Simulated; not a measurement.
## V_C-Sb_C (0) in a 128-atom cell of C (Fd-3m)

Wanted: the geometry of V_C-Sb_C at charge 0 in C (Fd-3m), and the states that it brings. We take a cell of 128 host atoms with 1 site emptied and Sb put on another atom's site.

Program: an electronic-structure code. Level of theory: plane-wave PAW DFT, PBEsol; relaxation and single points of a defect supercell. Results are calculated unless marked as measured.

## (1) Starting point

The cell holds 127 atoms: 126 C and 1 Sb. Cell: a = 10.052 Å, b = 10.052 Å, c = 10.052 Å, α = 60.0°, β = 60.0°, γ = 60.0°. It derives from C (space group Fd-3m). Nearest the centre at fractional (0.406, 0.531, 0.531): Sb54 at 0.77 Å, C53 at 1.94 Å, C55 at 1.94 Å, C85 at 1.94 Å, C84 at 1.94 Å, C78 at 1.94 Å, C61 at 1.94 Å, C56 at 2.63 Å.

Known beforehand: the electronic dielectric constant, 5.87, and the static one, 5.87, from a response run on this crystal (DFPT, PBEsol) at that run's own cell.

The cell's shortest repeat is 10.1 Å.

Spin is on, and the cell's moment is fixed at 1 μB.

## (2) Relaxing the atoms, PBEsol

Random displacements of about 0.05 Å break the site symmetry at the start, so that the relaxation can reach a distorted minimum if there is one. Forces are taken at one point at (¼, ¼, ¼). The electron count is odd, so at least one spin is unpaired; this run locks the moment at 1 μB.

File q0_M1.relax/input.yaml:

```yaml
crystal:
  lattice:
    - [0.0, 1.77688093, 1.77688093]
    - [1.77688093, 0.0, 1.77688093]
    - [1.77688093, 1.77688093, 0.0]
  atoms:
    - { symbol: C, position: [0.0, 0.0, 0.0] }
    - { symbol: C, position: [0.25, 0.25, 0.25] }
  supercell: [4, 4, 4]
  defects: [{ vacancy: 84 }, { substitution: { at: 53, symbol: Sb } }]
basis:
  ecutwfc: 420
  xc_grid: 2
hamiltonian:
  xc: pbesol
  pseudopotentials: { kind: paw, paw: { folder: soft_1 }, xc_functional: pbe }
kpoints:
  mp_grid: { grid: [1, 1, 1], shift: [0.25, 0.25, 0.25] }
magnetization:
  spin_polarized: true
  initial_magnetization: 1
  spin_locking: { lock_magnetization: hard }
scf:
  occupations: { method: fixed }
  max_iter: 80
output:
  forces: true
  charged_corrections:
    epsilon: 5.87
    static_epsilon: 5.87
    defect_position: [0.40625, 0.53125, 0.53125]
relax:
  f_tol: 0.02
  max_steps: 80
  random_displacement: { amplitude: 0.05, seed: 4447 }
checkpoint:
  write: "../q0_M1.relax.run"
  compress: false
  write_wavefunctions: true
  write_every: 100000
```

Run with:

```console
$ dft run input.yaml --threads 4 --pin off --max-ram 15073MiB --backend cpu --events-out ev --progress --plain --runs-dir out
```

Numbers of over 12 decimals in the logs are rounded to 6 here.

The log of the run:

```text
[... repeated set-up lines and file paths are left out, and long positions are rounded to six places ...]
Engine: dft, aarch64-unknown-linux-gnu
Pseudopotentials: kind: paw
Pseudopotential: C, paw, valence charge 4, recommended cutoff 420 eV (normal), soft_1/C.paw
Pseudopotential: Sb, paw, valence charge 15, recommended cutoff 420 eV (normal), soft_1/Sb.paw
Functional definition: PBEsol
  exchange = pbesol_x
  correlation = pbesol_c
Crystal: 127 atoms, lattice volume = 718.100 Å³
Basis set: ecut = 420 eV, 14163 PW (Γ), exchange–correlation on 144×144×144 points (8 copies of the dense FFT grid, shifted against one another)
Bands: 387, of which v1, the nominal top of the filled ones, is band 260 counted from 1 (259 counted from 0)
Symmetry: 1 space group operations
k-points: 1
Non-local potential: C, projectors of the file, l = 0: 2, l = 1: 2, l = 2: 1
Non-local potential: Sb, projectors of the file, l = 0: 2, l = 1: 2, l = 2: 2, l = 3: 1
PAW form: soft (Blöchl's): semilocal exchange-correlation on the pseudo side does not see the compensation charge
PAW frozen core: C, regenerated for the run's functional, and the local potential with it (the file was generated under x = pbe(κ = 0.804, μ = 0.219515), c = pbe(β = 0.066725))
PAW frozen core: Sb, regenerated for the run's functional, and the local potential with it (the file was generated under x = pbe(κ = 0.804, μ = 0.219515), c = pbe(β = 0.066725))
PAW one-centre angular grid: C, 110 points (default); XC on 64 Gauss nodes
PAW one-centre angular grid: Sb, 590 points (default); XC on 64 Gauss nodes
Initial density: superposition of atomic densities (chi_scale 0.1, normalization cell, long waves kept (reshape's long-wave potential 0.25 eV rms))
Starting moments: Σ|m| = 1 μB on 127 of 127 sites
Initial wavefunctions: pseudopotential atomic-orbital guess
Functional: x = pbesol(κ = 0.804, μ = 0.123457), c = pbesol(β = 0.046)
SCF iter   1: F=—  HF=-37489.032474 eV  |F-HF|=—  |Δ(HF+E_count)|=         —  Δρ=7.26e-2 (↑7.26e-2 ↓7.21e-2)  dr2=1.11e2  dr2_m=1.73e-1  M=1.000 μB ∫|m|=1.004 μB  β_m=0.30  ethr=3.10e-3  ⟨swp⟩=5.0  Hψ=2624  notcnv=0  defer=246
preconditioner: auto → Resta (q_TF=auto, 2.585 Å⁻¹)  ε∞=4.3  [insulator: Δε(μ)=0.198 eV  Ē_g=17.117 eV  n_scr=180 (ndim 8)  ℏωp=31.3 eV  f_vac=0.000  ε∞_Penn≈4.3]
spin=Collinear: Resta preconditioning applied to the charge; magnetization (m = ρ↑ − ρ↓) channel mixes plain (no charge-response kernel on spin).
SCF iter   2: F=—  HF=-37468.819207 eV  |F-HF|=—  |Δ(HF+E_count)|=    2.02e1  Δρ=5.19e-2 (↑5.19e-2 ↓5.16e-2)  dr2=5.63e1  dr2_m=1.08e-1  M=1.000 μB ∫|m|=1.019 μB  β_m=0.65  ethr=3.10e-3  ⟨swp⟩=3.0  Hψ=1312  notcnv=0  defer=244
SCF iter   3: F=—  HF=-37447.471867 eV  |F-HF|=—  |Δ(HF+E_count)|=    2.13e1  Δρ=7.61e-3 (↑4.88e-3 ↓7.61e-3)  dr2=9.03e-1  dr2_m=5.26e-2  M=1.000 μB ∫|m|=1.190 μB  β_m=0.69  ethr=3.10e-3  ⟨swp⟩=3.5  Hψ=1214  notcnv=0  defer=247
SCF iter   4: F=—  HF=-37447.686462 eV  |F-HF|=—  |Δ(HF+E_count)|=   2.15e-1  Δρ=8.06e-3 (↑3.39e-3 ↓8.06e-3)  dr2=1.23e0  dr2_m=5.14e-2  M=1.000 μB ∫|m|=1.143 μB  β_m=0.69  ethr=1.74e-4  ⟨swp⟩=4.5  Hψ=1244  notcnv=0  defer=251
SCF iter   5: F=—  HF=-37447.538526 eV  |F-HF|=—  |Δ(HF+E_count)|=   1.48e-1  Δρ=2.55e-3 (↑1.34e-3 ↓2.55e-3)  dr2=9.41e-2  dr2_m=6.83e-3  M=1.000 μB ∫|m|=1.142 μB  β_m=0.75  ethr=1.74e-4  ⟨swp⟩=3.5  Hψ=659  notcnv=0  defer=251
SCF iter   6: F=—  HF=-37447.557799 eV  |F-HF|=—  |Δ(HF+E_count)|=   1.93e-2  Δρ=1.12e-2 (↑9.21e-4 ↓1.12e-2)  dr2=1.62e0  dr2_m=1.87e-1  M=1.000 μB ∫|m|=1.142 μB  β_m=0.47  ethr=1.81e-5  ⟨swp⟩=4.5  Hψ=1091  notcnv=0  defer=251  recentre
SCF iter   7: F=—  HF=-37447.549280 eV  |F-HF|=—  |Δ(HF+E_count)|=   8.52e-3  Δρ=2.08e-3 (↑4.90e-4 ↓2.08e-3)  dr2=6.04e-2  dr2_m=5.95e-3  M=1.000 μB ∫|m|=1.142 μB  β_m=0.49  ethr=1.81e-5  ⟨swp⟩=3.5  Hψ=830  notcnv=0  defer=251
SCF iter   8: F=—  HF=-37447.548210 eV  |F-HF|=—  |Δ(HF+E_count)|=   1.07e-3  Δρ=2.43e-3 (↑1.10e-4 ↓2.43e-3)  dr2=6.64e-2  dr2_m=9.89e-3  M=1.000 μB ∫|m|=1.155 μB  β_m=0.53  ethr=1.16e-5  ⟨swp⟩=3.0  Hψ=544  notcnv=0  defer=251
SCF iter   9: F=—  HF=-37447.545825 eV  |F-HF|=—  |Δ(HF+E_count)|=   2.38e-3  Δρ=1.75e-3 (↑1.53e-4 ↓1.75e-3)  dr2=3.10e-2  dr2_m=5.73e-3  M=1.000 μB ∫|m|=1.158 μB  β_m=0.76  ethr=1.16e-5  ⟨swp⟩=2.5  Hψ=541  notcnv=0  defer=251
SCF iter  10: F=—  HF=-37447.546424 eV  |F-HF|=—  |Δ(HF+E_count)|=   5.99e-4  Δρ=1.48e-3 (↑8.01e-5 ↓1.48e-3)  dr2=2.34e-2  dr2_m=3.90e-3  M=1.000 μB ∫|m|=1.179 μB  β_m=0.88  ethr=5.98e-6  ⟨swp⟩=2.5  Hψ=560  notcnv=0  defer=251
SCF iter  11: F=—  HF=-37447.546428 eV  |F-HF|=—  |Δ(HF+E_count)|=   4.08e-6  Δρ=6.93e-4 (↑5.36e-5 ↓6.93e-4)  dr2=4.75e-3  dr2_m=8.95e-4  M=1.000 μB ∫|m|=1.209 μB  β_m=0.94  ethr=4.52e-6  ⟨swp⟩=3.0  Hψ=761  notcnv=0  defer=251
SCF iter  12: F=—  HF=-37447.545978 eV  |F-HF|=—  |Δ(HF+E_count)|=   4.50e-4  Δρ=5.46e-5 (↑4.08e-5 ↓5.46e-5)  dr2=7.18e-5  dr2_m=5.02e-6  M=1.000 μB ∫|m|=1.250 μB  β_m=0.97  ethr=9.15e-7  ⟨swp⟩=3.0  Hψ=1148  notcnv=0  defer=251
SCF iter  13: F=—  HF=-37447.545994 eV  |F-HF|=—  |Δ(HF+E_count)|=   1.62e-5  Δρ=1.97e-4 (↑1.02e-5 ↓1.97e-4)  dr2=4.72e-4  dr2_m=6.18e-5  M=1.000 μB ∫|m|=1.263 μB  β_m=0.97  ethr=1.38e-8  ⟨swp⟩=3.5  Hψ=1388  notcnv=0  defer=251
SCF iter  14: F=—  HF=-37447.545977 eV  |F-HF|=—  |Δ(HF+E_count)|=   1.71e-5  Δρ=1.15e-4 (↑9.06e-6 ↓1.15e-4)  dr2=1.51e-4  dr2_m=2.19e-5  M=1.000 μB ∫|m|=1.251 μB  β_m=0.99  ethr=1.38e-8  ⟨swp⟩=3.5  Hψ=1200  notcnv=0  defer=251
SCF iter  15: F=—  HF=-37447.545974 eV  |F-HF|=—  |Δ(HF+E_count)|=   2.51e-6  Δρ=5.72e-5 (↑5.90e-6 ↓5.72e-5)  dr2=3.61e-5  dr2_m=5.63e-6  M=1.000 μB ∫|m|=1.252 μB  β_m=0.99  ethr=1.38e-8  ⟨swp⟩=2.5  Hψ=665  notcnv=0  defer=251
SCF iter  16: F=-37447.545974 eV  HF=-37447.545974 eV  |F-HF|=1.42e-7  |Δ(HF+E_count)|=   4.63e-7  Δρ=3.58e-6 (↑3.58e-6 ↓2.29e-6)  dr2=2.07e-7  dr2_m=1.40e-8  M=1.000 μB ∫|m|=1.253 μB  ethr=1.93e-9  ⟨swp⟩=2.5  Hψ=2127  notcnv=0
SCF 1 converged in 16 iterations: F = -37447.545974 eV  dr2 = 2.07e-7
  greatest PAW one-centre occupation: 1.000 electrons in one spin orbital (limit 2), on the Sb atom at site 53 (counted from 0), in its partial waves of l = 2
relax step   1: F+E_penalty+E_count = -37447.54597383 eV  Δ(F+E_penalty+E_count) = +0.000e0 eV  max|allowed force component| = 3.231e1 eV/Å  Δτ_max = 0.0000 Å  (16 SCF iters, dr2 threshold 1.00e-5 eV, accepted)
[... the SCF cycles and remarks between the steps are left out from here to the last step ...]
relax step   2: F+E_penalty+E_count = -37467.28554636 eV  Δ(F+E_penalty+E_count) = -1.974e1 eV  max|allowed force component| = 1.122e1 eV/Å  Δτ_max = 0.1917 Å  (7 SCF iters, dr2 threshold 1.00e-4 eV, accepted)
relax step   3: F+E_penalty+E_count = -37472.10551441 eV  Δ(F+E_penalty+E_count) = -4.820e0 eV  max|allowed force component| = 5.360e0 eV/Å  Δτ_max = 0.1948 Å  (7 SCF iters, dr2 threshold 1.00e-4 eV, accepted)
relax step   4: F+E_penalty+E_count = -37473.77693241 eV  Δ(F+E_penalty+E_count) = -1.671e0 eV  max|allowed force component| = 1.885e0 eV/Å  Δτ_max = 0.1998 Å  (7 SCF iters, dr2 threshold 1.00e-4 eV, accepted)
relax step   5: F+E_penalty+E_count = -37473.51266712 eV  Δ(F+E_penalty+E_count) = +2.643e-1 eV  max|allowed force component| = 2.160e0 eV/Å  Δτ_max = 0.2000 Å  (7 SCF iters, dr2 threshold 1.00e-4 eV, rejected (line search))
relax step   6: F+E_penalty+E_count = -37474.06418739 eV  Δ(F+E_penalty+E_count) = -2.873e-1 eV  max|allowed force component| = 6.512e-1 eV/Å  Δτ_max = 0.0993 Å  (9 SCF iters, accepted)
relax step   7: F+E_penalty+E_count = -37474.12166837 eV  Δ(F+E_penalty+E_count) = -5.748e-2 eV  max|allowed force component| = 1.041e-1 eV/Å  Δτ_max = 0.0646 Å  (6 SCF iters, dr2 threshold 5.06e-5 eV, accepted)
relax step   8: F+E_penalty+E_count = -37474.12368119 eV  Δ(F+E_penalty+E_count) = -2.013e-3 eV  max|allowed force component| = 2.947e-2 eV/Å  Δτ_max = 0.0039 Å  (6 SCF iters, dr2 threshold 6.77e-7 eV, accepted)
SCF iter   1: F=—  HF=-37474.124456 eV  |F-HF|=—  |Δ(HF+E_count)|=         —  Δρ=4.61e-5 (↑4.37e-5 ↓4.61e-5)  dr2=3.68e-5  dr2_m=4.89e-7  M=1.000 μB ∫|m|=1.138 μB  β_m=0.30  ethr=6.66e-8  ⟨swp⟩=5.0  Hψ=1468  notcnv=0  defer=249
SCF iter   2: F=—  HF=-37474.123759 eV  |F-HF|=—  |Δ(HF+E_count)|=   6.97e-4  Δρ=3.10e-5 (↑2.99e-5 ↓3.10e-5)  dr2=1.48e-5  dr2_m=2.25e-7  M=1.000 μB ∫|m|=1.138 μB  β_m=0.57  ethr=7.09e-9  ⟨swp⟩=1.5  Hψ=791  notcnv=0  defer=238
SCF iter   3: F=—  HF=-37474.123755 eV  |F-HF|=—  |Δ(HF+E_count)|=   4.29e-6  Δρ=5.60e-6 (↑4.72e-6 ↓5.60e-6)  dr2=4.91e-7  dr2_m=2.02e-8  M=1.000 μB ∫|m|=1.138 μB  β_m=0.65  ethr=2.85e-9  ⟨swp⟩=2.0  Hψ=1055  notcnv=0  defer=238
iter 4 did not close the SCF: its close was put off for a magnetic moment that had not settled (scf_convergence_deferred on its scf_iter line)
SCF iter   4: F=-37474.123755 eV  HF=-37474.123755 eV  |F-HF|=3.45e-8  |Δ(HF+E_count)|=   7.33e-8  Δρ=1.57e-6 (↑1.44e-6 ↓1.57e-6)  dr2=6.07e-8  dr2_m=1.95e-9  M=1.000 μB ∫|m|=1.138 μB  β_m=0.70  ethr=1.93e-11  ⟨swp⟩=4.0  Hψ=2065  notcnv=0
iter 5 did not close the SCF: its close was put off for a magnetic moment that had not settled (scf_convergence_deferred on its scf_iter line)
SCF iter   5: F=-37474.123755 eV  HF=-37474.123755 eV  |F-HF|=6.29e-9  |Δ(HF+E_count)|=   5.69e-9  Δρ=7.77e-7 (↑4.48e-7 ↓7.77e-7)  dr2=1.01e-8  dr2_m=7.48e-10  M=1.000 μB ∫|m|=1.138 μB  β_m=0.66  ethr=1.17e-11  ⟨swp⟩=1.0  Hψ=1838  notcnv=0
SCF iter   6: F=-37474.123755 eV  HF=-37474.123755 eV  |F-HF|=1.09e-10  |Δ(HF+E_count)|=  7.93e-10  Δρ=1.96e-7 (↑1.96e-7 ↓1.93e-7)  dr2=4.78e-10  dr2_m=7.08e-11  M=1.000 μB ∫|m|=1.138 μB  ethr=1.95e-12  ⟨swp⟩=1.0  Hψ=1833  notcnv=0
SCF 9 converged in 6 iterations: F = -37474.123755 eV  dr2 = 4.78e-10
relax step   9: F+E_penalty+E_count = -37474.12375471 eV  Δ(F+E_penalty+E_count) = -7.352e-5 eV  max|allowed force component| = 6.058e-3 eV/Å  Δτ_max = 0.0012 Å  (6 SCF iters, accepted)
NSCF: frozen V_eff on 1 k-points
the band table was solved once a step of the walk had ended and its energy, with any forces and stress, was formed, with the checks that follow a solve (3605 applications of the Hamiltonian). They found nothing against the state; [...]
SCF converged after 6 iterations
Stability checked in part: among states of this total moment the steps that led to this state did not find it unstable. No probe was made; neither looks for a lower state of another moment (fixed_total_moment; see scf.lower_state_search)
Magnetization: 1.0000 μB (260.0000 up, 259.0000 down)
Absolute magnetization: 1.1489 μB (∫|ρ↑−ρ↓|, with the PAW one-centre terms)
Spin contamination: 0.0023 ħ² per cell (⟨S²⟩ above its minimum at these occupations)
Per-site moments (μB) at R_I (Å): [(0.000353108, 0.634165), (0.000328244, 0.634127), (0.000164471, 0.633445), [... 124 left out ...]
Free energy (F): -37474.123755 eV
Harris-Foulkes:  -37474.123755 eV  (|F-HF|=1.09e-10)
Internal energy: -37474.123755 eV  (E = F + TS)
E sigma→0 (E₀):  -37474.123755 eV
Fermi energy:    14.659148 (↑ 14.659148, ↓ 14.654883) eV
--- Per-component energies (eV) ---
  E_band       = 2273.172291
  E_kinetic    = 11564.254965
  E_local      = -8144.866922  (includes V_loc(G=0)·N_el)
  E_nonlocal   = 3296.555532
  E_hartree    = 2214.169171
  E_xc         = -6090.378937
  E_vxc        = -7515.711833  (∫ρ·V_xc dr)
  E_paw        = -16584.373201  (= ΣΔE_a)
  E_vpaw       = -1355.400526  (= ΣTr[D̂ρ^β])
  E_aug_tail   = 0.002718  (compensation charges beyond the density's cutoff)
  E_ewald      = -23732.477598
  E_core_change = 2.990516  (= ΣΔE_core)
  E_smearing   = -0.000000  (= −TS)
  E_closure    = -0.000000  (closes the sum)
  Σ components = -37474.123755   (vs F -37474.123755, Δ=0.00e0)
--- Forces (eV/Å), atoms counted from 1 ---
  atom   1  C      0.00036989     0.00018968     0.00046707
  atom   2  C      0.00046933    -0.00020187    -0.00004364
  [... 50 atoms left out ...]
  atom  53  C     -0.00046745     0.00086899     0.00089679
  atom  54  Sb     0.00113796     0.00605795     0.00187056
  atom  55  C     -0.00177759     0.00092283     0.00200619
  [... 5 atoms left out ...]
  atom  61  C     -0.00047439     0.00047775     0.00061512
  [... 16 atoms left out ...]
  atom  78  C     -0.00070850     0.00195187     0.00066434
  [... 5 atoms left out ...]
  atom  84  C      0.00018180     0.00140482     0.00060187
  atom  85  C     -0.00134535     0.00097940    -0.00051603
  atom  86  C     -0.00145661    -0.00342815    -0.00035284
  [... 3 atoms left out ...]
  atom  90  C      0.00085802     0.00021193     0.00026279
  [... 1 atom left out ...]
  atom  92  C     -0.00041533    -0.00113597    -0.00139509
  [... 35 atoms left out ...]
  max |Σ_I F_I| component: 4.07e-6 eV/Å
--- Band table (eV) ---
  k-point 0 ↑: bands = ["-14.9691", "-14.8997", "-14.7596", "-14.7575", [... 379 left out ...] "24.5812", "24.7001", "24.7020", "24.7382"]
  k-point 0 ↓: bands = ["-14.9365", "-14.8955", "-14.7504", "-14.7459", [... 379 left out ...] "24.5909", "24.7148", "24.7185", "24.7486"]
--- Relaxed structure (9 steps of the walk, 8 accepted, 0 SCFs on fresh bases) ---
  F+E_penalty+E_count = -37474.12375471 eV   max|allowed force component| = 6.058e-3 eV/Å
  atoms:
    - { symbol: C, position: [-0.000640, 0.000262, -9.743882983279892e-5] }
    - { symbol: C, position: [0.062002, 0.062726, 0.062368] }
    [... 50 atoms left out ...]
    - { symbol: C, position: [0.249535, 0.490491, 0.490131] }
    - { symbol: Sb, position: [0.405672, 0.531533, 0.531158] }
    - { symbol: C, position: [0.248684, 0.491118, 0.770796] }
    [... 5 atoms left out ...]
    - { symbol: C, position: [0.248686, 0.771152, 0.490760] }
    [... 16 atoms left out ...]
    - { symbol: C, position: [0.562693, 0.291907, 0.571561] }
    [... 5 atoms left out ...]
    - { symbol: C, position: [0.562696, 0.571927, 0.291537] }
    - { symbol: C, position: [0.561842, 0.572555, 0.572192] }
    - { symbol: C, position: [0.500320, 0.502050, 0.755379] }
    [... 3 atoms left out ...]
    - { symbol: C, position: [0.499598, 0.755746, 0.243203] }
    [... 1 atom left out ...]
    - { symbol: C, position: [0.500319, 0.755735, 0.501691] }
    [... 35 atoms left out ...]
```

Wall time 5 min (4 threads of Arm Neoverse V2, shared host); peak memory 3.3 GiB.

Relaxation path:

```tsv
step	energy less that of the first step (eV)	largest force component (eV/Å)
1	0.0000	32.3072
2	-19.7396	11.2185
3	-24.5595	5.3603
4	-26.2310	1.8845
5	-25.9667	2.1604
6	-26.5182	0.6512
7	-26.5757	0.1041
8	-26.5777	0.0295
9	-26.5778	0.0061
```

Relaxation step 5 was tried and not accepted.

The atoms that moved most (Å, from the sites as typed, ahead of the random displacement, the mean shift of all atoms taken out):

```tsv
atom	dx	dy	dz	length
Sb54	-0.441	0.441	0.441	0.763
C55	0.087	0.140	-0.074	0.180
C61	0.087	-0.074	0.139	0.180
C84	-0.080	-0.147	0.067	0.180
C78	-0.080	0.067	-0.147	0.180
C53	-0.136	-0.072	-0.072	0.170
C85	0.143	0.065	0.065	0.170
C46	-0.048	-0.022	-0.048	0.072
```

The largest force component ends at 0.0061 eV/Å, within the tolerance of 0.02 eV/Å. The energy fell by 26.58 eV, counted from the randomly displaced start.

The atoms nearest to the centre after the run:

```tsv
atom	distance (Å)
Sb54	0.005
C85	2.062
C53	2.070
C78	2.075
C84	2.077
C55	2.079
C61	2.082
C79	2.684
C48	2.687
C90	2.687
C60	2.690
C86	2.692
C56	2.693
C77	2.693
C92	2.694
C62	2.695
```

[end of part 1 of 2]

[Logs are printed without paths, hosts, clocks, repeated set-up lines and the standing remarks that a program may print on its own settings, such as how far it seeks lower states.]

[Hosts, paths, dates, database ids (printed as entryN), source tags and the programs' standing remarks are cut or masked in the printed files.]

[A defect's name tells the site on which it was built; relaxed atoms can leave that site.]

[For some hosts the program warned that the k-mesh of the response run may be too coarse for force constants and the static dielectric constant; such warnings are not shown here.]
